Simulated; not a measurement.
**Where V_O (site 1) puts its levels in the gap of ZrO2 (P2_1/c)**

Charge states of V_O (site 1) in ZrO2 (P2_1/c), set against the band edges. Model: a cell of 24 host atoms with 1 O taken out.

Program: an electronic-structure code. Level of theory: place-levels on r2SCAN runs: charge-transition levels and formation energies with image-charge correction and potential alignment at the atomic sites; PAW set soft_1. Results are calculated unless marked as measured.

## 1. Set-up

The cell holds 23 atoms: 8 Zr and 15 O. Its edges and angles: a = 7.465 Å, b = 6.781 Å, c = 7.339 Å, α = 63.7°, β = 65.4°, γ = 61.8°. It derives from ZrO2 (space group P2_1/c). Nearest the centre at fractional (0.471, 0.373, 0.696): Zr5 at 2.05 Å, Zr2 at 2.07 Å, Zr7 at 2.16 Å, O12 at 2.55 Å, O23 at 2.58 Å, O11 at 2.80 Å, O10 at 2.80 Å, O21 at 2.85 Å.

The host's dielectric constants go in as inputs: principal values (4.99, 5.46, 5.48) for the electrons alone, principal values (17.55, 22.75, 24.92) with the ions, computed on the host (DFPT, PBEsol, on the r2SCAN cell), and a cell off the functional's own equilibrium shifts the ionic part.

The cell's shortest repeat is 6.8 Å.

## 2. The runs of each charge state

A transition level is the Fermi level at which two charge states cost the same, so each charge needs its own total energy, at its own relaxed structure.

Each atom starts 0.05 Å or so off its site in a random direction. Forces are taken at one point at (¼, ¼, ¼). The cell holds 1 electron more than the neutral one, with a uniform background that keeps it neutral on the whole. The electron count is odd, so at least one spin is unpaired; this run locks the moment at 1 μB.

The sampling was tested on the host first: at the k-points planned (1x1x1 shifted 0.25 0.25 0.25) its energy lies 0.009 eV an atom from the dense-mesh value, under the bound of 0.02 eV set for this test; that bounds the host's error, not the defect's.

One of the inputs; charge, spin and start change from state to state.

The input, qm1_M1.relax/input.yaml:

```yaml
crystal:
  lattice:
    - [-0.87177064, 5.22701853, 5.25741753]
    - [4.28047292, 0.0, 5.2591817]
    - [5.15224356, 5.22701853, 0.00176417]
  atoms:
    - { symbol: Zr, position: [0.01213609, 0.77810413, 0.94575217] }
    - { symbol: Zr, position: [0.51213609, 0.27810413, 0.44575217] }
    - { symbol: Zr, position: [0.05424783, 0.23599239, 0.48786391] }
    - { symbol: Zr, position: [0.55424783, 0.73599239, 0.98786391] }
    - { symbol: Zr, position: [0.44575217, 0.26400761, 0.01213609] }
    - { symbol: Zr, position: [0.94575217, 0.76400761, 0.51213609] }
    - { symbol: Zr, position: [0.48786391, 0.72189587, 0.55424783] }
    - { symbol: Zr, position: [0.98786391, 0.22189587, 0.05424783] }
    - { symbol: O, position: [0.97056554, 0.87345925, 0.19574554] }
    - { symbol: O, position: [0.30425446, 0.03977033, 0.02943446] }
    - { symbol: O, position: [0.80425446, 0.53977033, 0.52943446] }
    - { symbol: O, position: [0.36453415, 0.65755895, 0.89283789] }
    - { symbol: O, position: [0.86453415, 0.15755895, 0.39283789] }
    - { symbol: O, position: [0.39283789, 0.08506901, 0.36453415] }
    - { symbol: O, position: [0.89283789, 0.58506901, 0.86453415] }
    - { symbol: O, position: [0.10716211, 0.41493099, 0.13546585] }
    - { symbol: O, position: [0.60716211, 0.91493099, 0.63546585] }
    - { symbol: O, position: [0.13546585, 0.84244105, 0.60716211] }
    - { symbol: O, position: [0.63546585, 0.34244105, 0.10716211] }
    - { symbol: O, position: [0.19574554, 0.46022967, 0.47056554] }
    - { symbol: O, position: [0.69574554, 0.96022967, 0.97056554] }
    - { symbol: O, position: [0.02943446, 0.12654075, 0.80425446] }
    - { symbol: O, position: [0.52943446, 0.62654075, 0.30425446] }
  host:
    repeats: [1, 1, 1]
    atoms:
      - { symbol: Zr, position: [0.01213609, 0.77810413, 0.94575217] }
      - { symbol: Zr, position: [0.51213609, 0.27810413, 0.44575217] }
      # ... 22 more atoms of the perfect host
total_charge: -1
basis:
  ecutwfc: 500
  xc_grid: 2
hamiltonian:
  xc: r2scan
  pseudopotentials: { kind: paw, paw: { folder: soft_1 } }
kpoints:
  mp_grid: { grid: [1, 1, 1], shift: [0.25, 0.25, 0.25] }
magnetization:
  spin_polarized: true
  initial_magnetization: 1
  spin_locking: { lock_magnetization: hard }
scf:
  occupations: { method: fixed }
  max_iter: 80
output:
  forces: true
  charged_corrections:
    epsilon: [[5.41, 0.0, 0.17], [0.0, 5.46, 0.0], [0.17, 0.0, 5.06]]
    static_epsilon: [[24.57, 0.0, 1.56], [0.0, 22.75, 0.0], [1.56, 0.0, 17.9]]
    defect_position: [0.470566, 0.373459, 0.695746]
relax:
  f_tol: 0.02
  max_steps: 80
  random_displacement: { amplitude: 0.05, seed: 7216 }
checkpoint:
  write: "../qm1_M1.relax.run"
  compress: false
  write_wavefunctions: true
  write_every: 100000
```

On the command line:

```sh
$ dft run input.yaml --threads 4 --pin off --max-ram 7536MiB --backend cpu --events-out ev --progress --plain --runs-dir out
```

The relaxed structure is kept and the sampling changed to a 2×2×2 shifted mesh.

The run of this state that the levels use, under r2SCAN:

The input, qm1_M1.point/input.yaml:

```yaml
crystal:
  checkpoint: "../qm1_M1.relax.run"
  host: checkpoint
total_charge: -1
basis:
  ecutwfc: 500
  xc_grid: 2
hamiltonian:
  xc: r2scan
  pseudopotentials: { kind: paw, paw: { folder: soft_1 } }
kpoints:
  mp_grid: { grid: [2, 2, 2], shift: [0.5, 0.5, 0.5] }
magnetization:
  spin_polarized: true
  initial_magnetization: 1
  spin_locking: { lock_magnetization: hard }
scf:
  occupations: { method: fermi_dirac, width: 0.01 }
  max_iter: 80
output:
  forces: true
  eigenvalues: true
  charged_corrections:
    epsilon: [[5.41, 0.0, 0.17], [0.0, 5.46, 0.0], [0.17, 0.0, 5.06]]
    static_epsilon: [[24.57, 0.0, 1.56], [0.0, 22.75, 0.0], [1.56, 0.0, 17.9]]
    defect_position: [0.470566, 0.373459, 0.695746]
  eigenstates: { localisation: true }
  populations: true
  efg: {}
checkpoint:
  read: "../qm1_M1.relax.run"
  write: "../qm1_M1.point.run"
  compress: false
  write_wavefunctions: false
  write_every: 100000
```

Relaxations under r2SCAN at one point at (¼, ¼, ¼); times on 4 threads of Arm Neoverse V1, shared host:

```
charge  moment (μB)  occupations    outcome  steps  largest displacement against the far atoms (Å)  time
    −1            1        fixed  converged     10                                            0.14  80 s
     0            0        fixed  converged      7                                            0.15  23 s
    +1            1        fixed  converged      6                                            0.18  47 s
    +2            0        fixed  converged      6                                            0.39  20 s
```

Single points under r2SCAN at a 2×2×2 shifted mesh; times on 4 threads of Arm Neoverse V1, shared host:

```
charge  moment (μB)  occupations    outcome  time
    −1            1  fermi-dirac  converged  38 s
     0            0  fermi-dirac  converged  13 s
    +1            1  fermi-dirac  converged  37 s
    +2            0  fermi-dirac  converged  12 s
```

Distances (Å) from the ideal centre to the nearest atoms after relaxation with r2SCAN:

```
charge  moment (μB)       1.       2.       3.       4.      5.      6.
    −1            1  Zr 2.02  Zr 2.09  Zr 2.16   O 2.49  O 2.52  O 2.77
     0            0  Zr 2.06  Zr 2.08  Zr 2.17   O 2.48  O 2.57  O 2.74
    +1            1  Zr 2.13  Zr 2.15  Zr 2.24   O 2.38  O 2.54  O 2.71
    +2            0   O 2.18  Zr 2.18  Zr 2.23  Zr 2.33  O 2.48  O 2.68
```

## 3. Placing the levels, r2SCAN

A charged cell interacts with its images and the background, and its potential has another zero than the host's. place-levels removes the first by a point-charge model, screened by the static dielectric constant since the ions have relaxed around the charge, and the second by comparing potentials at atoms far from the defect.

The host is a run of the defect-free crystal in the same cutoffs, grids and k-points, so that basis and sampling errors cancel in part in the differences. Its band edges come from a run of the primitive cell that searches the zone for them. Chemical potentials are energies per atom of O (O2 molecule), run with the same functional and cutoff.

The input, levels.point.yaml:

```yaml
host:
  run: host.point.run
  levels_from: { run: edges.point.run }
states: [qm1_M1.point.run, q0.point.run, qp1_M1.point.run, qp2.point.run]
geometry_from:
  qm1_M1.point.run: qm1_M1.relax.run
  q0.point.run: q0.relax.run
  qp1_M1.point.run: qp1_M1.relax.run
  qp2.point.run: qp2.relax.run
  host.point.run: host.relax.run
chemical_potentials:
  O:
    energy: -565.989614
    dataset: <sha256 of the dataset>
epsilon:
  - [5.41, 0.0, 0.17]
  - [0.0, 5.46, 0.0]
  - [0.17, 0.0, 5.06]
static_epsilon:
  - [24.57, 0.0, 1.56]
  - [0.0, 22.75, 0.0]
  - [1.56, 0.0, 17.9]
vertical:
  - { from: qm1_M1.point.run, to: qm1_M1.point_neutral.run }
  - { from: qp1_M1.point.run, to: qp1_M1.point_neutral.run }
  - { from: qp2.point.run, to: qp2.point_neutral.run }
```

On the command line:

```sh
$ dft place-levels levels.point.yaml -- --threads 4 --pin off --max-ram 7536MiB
```

Numbers of over 12 decimals in the logs are rounded to 6 here.

Log:

```text
[... repeated set-up lines and file paths are left out, and long positions are rounded to six places ...]
(+2/+1) 2.770 eV above the valence edge, 1.435 eV under the conduction edge
(+1/0) 3.469 eV above the valence edge, 0.736 eV under the conduction edge
(0/-1) 4.230 eV above the valence edge, in the conduction band
formation energy of charge +2: +0.303 eV with the Fermi level at the valence edge
formation energy of charge +1: +3.073 eV with the Fermi level at the valence edge
formation energy of charge 0: +6.542 eV with the Fermi level at the valence edge
formation energy of charge -1: +10.772 eV with the Fermi level at the valence edge
vertical -1 to 0: no energy, since no alignment is typed
  the change from vertical[0].from (qm1_M1.point.run) to vertical[0].to (qm1_M1.point_neutral.run): by its potential at epsilon [[5.41, 0, 0.17], [0, 5.46, 0], [0.17, 0, 5.06]] it stands at 0.408 0.363 0.940, with an rms radius of about 2.5 Å (1.8 1.2 1.3 Å [...]
vertical +1 to 0: no energy, since no alignment is typed
  the change from vertical[1].from (qp1_M1.point.run) to vertical[1].to (qp1_M1.point_neutral.run): by its potential at epsilon [[5.41, 0, 0.17], [0, 5.46, 0], [0.17, 0, 5.06]] it stands at 0.461 0.381 0.675, with an rms radius of about 1.5 Å (0.5 0.9 1.1 Å [...]
vertical +2 to 0: no energy, since no alignment is typed
  the change from vertical[2].from (qp2.point.run) to vertical[2].to (qp2.point_neutral.run): by its potential at epsilon [[5.41, 0, 0.17], [0, 5.46, 0], [0.17, 0, 5.06]] it stands at 0.477 0.384 0.681, with an rms radius of about 1.9 Å (0.8 1.2 1.3 Å across [...]
  edges by r2scan of host.levels_from (edges.point.run), its mesh sampled to repeats of 26.65 Å (the valence edge +0.085 eV and the conduction edge -0.100 eV from those of the host's own run), gap 4.205 eV; the host is sampled to repeats of 14.68 Å
  the defect's cells are sampled to repeats of 14.68 Å, like sampling
  charge +2: -42159.5823 eV with its correction of -0.283 eV, at epsilon [[24.57, 0, 1.56], [0, 22.75, 0], [1.56, 0, 17.9]], aligned at sites: -0.4344 eV, mean over 10 atomic sites at or beyond 3.39 Å from the host's site at [0.4451, 0.3811, 0.6990] by the [...]
  charge +1: -42146.8493 eV with its correction of -0.227 eV, at epsilon [[24.57, 0, 1.56], [0, 22.75, 0], [1.56, 0, 17.9]], aligned at sites: -0.3736 eV, mean over 10 atomic sites at or beyond 3.39 Å from the host's site at [0.4451, 0.3811, 0.6990] by the [...]
  charge 0: +0.000 eV for its dipole among its images, +0.139 omitted
  charge -1: -42119.2248 eV with its correction of +0.345 eV, at epsilon [[24.57, 0, 1.56], [0, 22.75, 0], [1.56, 0, 17.9]], aligned at sites: -0.1984 eV, mean over 10 atomic sites at or beyond 3.39 Å from the host's site at [0.4451, 0.3811, 0.6990] by the [...]
  of states[3] (qp2.point.run): it parts from the run at its places by a charge that spreads by about 1.3 Å along one vector (1.1 Å or more is wide), by its potential at epsilon [[5.41, 0, 0.17], [0, 5.46, 0], [0.17, 0, 5.06]], taken for that of held ions [...]
  of states[2] (qp1_M1.point.run): it parts from the run at its places by a charge that spreads by about 1.1 Å along one vector (1.1 Å or more is wide), by its potential at epsilon [[5.41, 0, 0.17], [0, 5.46, 0], [0.17, 0, 5.06]], taken for that of held ions [...]
  of states[1] (q0.point.run): the far atoms show a dipole or second moment of the defect's charge, for which the correction takes or leaves out 0.139 eV: further moments aren't read, and the relaxed atoms' own pattern can pass for one, so compare a larger [...]
  of states[0] (qm1_M1.point.run): it parts from the run at its places by a charge that spreads by about 1.8 Å along one vector (1.1 Å or more is wide), by its potential at epsilon [[5.41, 0, 0.17], [0, 5.46, 0], [0.17, 0, 5.06]], taken for that of held ions [...]
  of vertical[0].from (qm1_M1.point.run): its displacements don't fall off away from the defect: farther atoms stand 0.035 Å off the host's places. [...]
  of vertical[0].to (qm1_M1.point_neutral.run): its displacements don't fall off away from the defect: farther atoms stand 0.035 Å off the host's places. [...]
  of vertical[1].from (qp1_M1.point.run): its displacements don't fall off away from the defect: farther atoms stand 0.043 Å off the host's places. [...]
  of vertical[1].to (qp1_M1.point_neutral.run): its displacements don't fall off away from the defect: farther atoms stand 0.043 Å off the host's places. [...]
  of vertical[2].from (qp2.point.run): its displacements don't fall off away from the defect: farther atoms stand 0.065 Å off the host's places. [...]
  of vertical[2].to (qp2.point_neutral.run): its displacements don't fall off away from the defect: farther atoms stand 0.065 Å off the host's places. [...]
```

The job ended after 0.37 s (4 threads of Arm Neoverse V1, shared host).

[end of part 1 of 2]

[Logs are printed without paths, hosts, clocks, repeated set-up lines and the standing remarks that a program may print on its own settings, such as how far it seeks lower states.]

[Hosts, paths, dates, database ids (printed as entryN), source tags and the programs' standing remarks are cut or masked in the printed files.]

[Where a table of states has a column of steps, it counts the stored structures, which are thinned; the runs took as many ionic steps or more.]

[A defect's name tells the site on which it was built; relaxed atoms can leave that site.]

[For some hosts the program warned that the k-mesh of the response run may be too coarse for force constants and the static dielectric constant; such warnings are not shown here.]
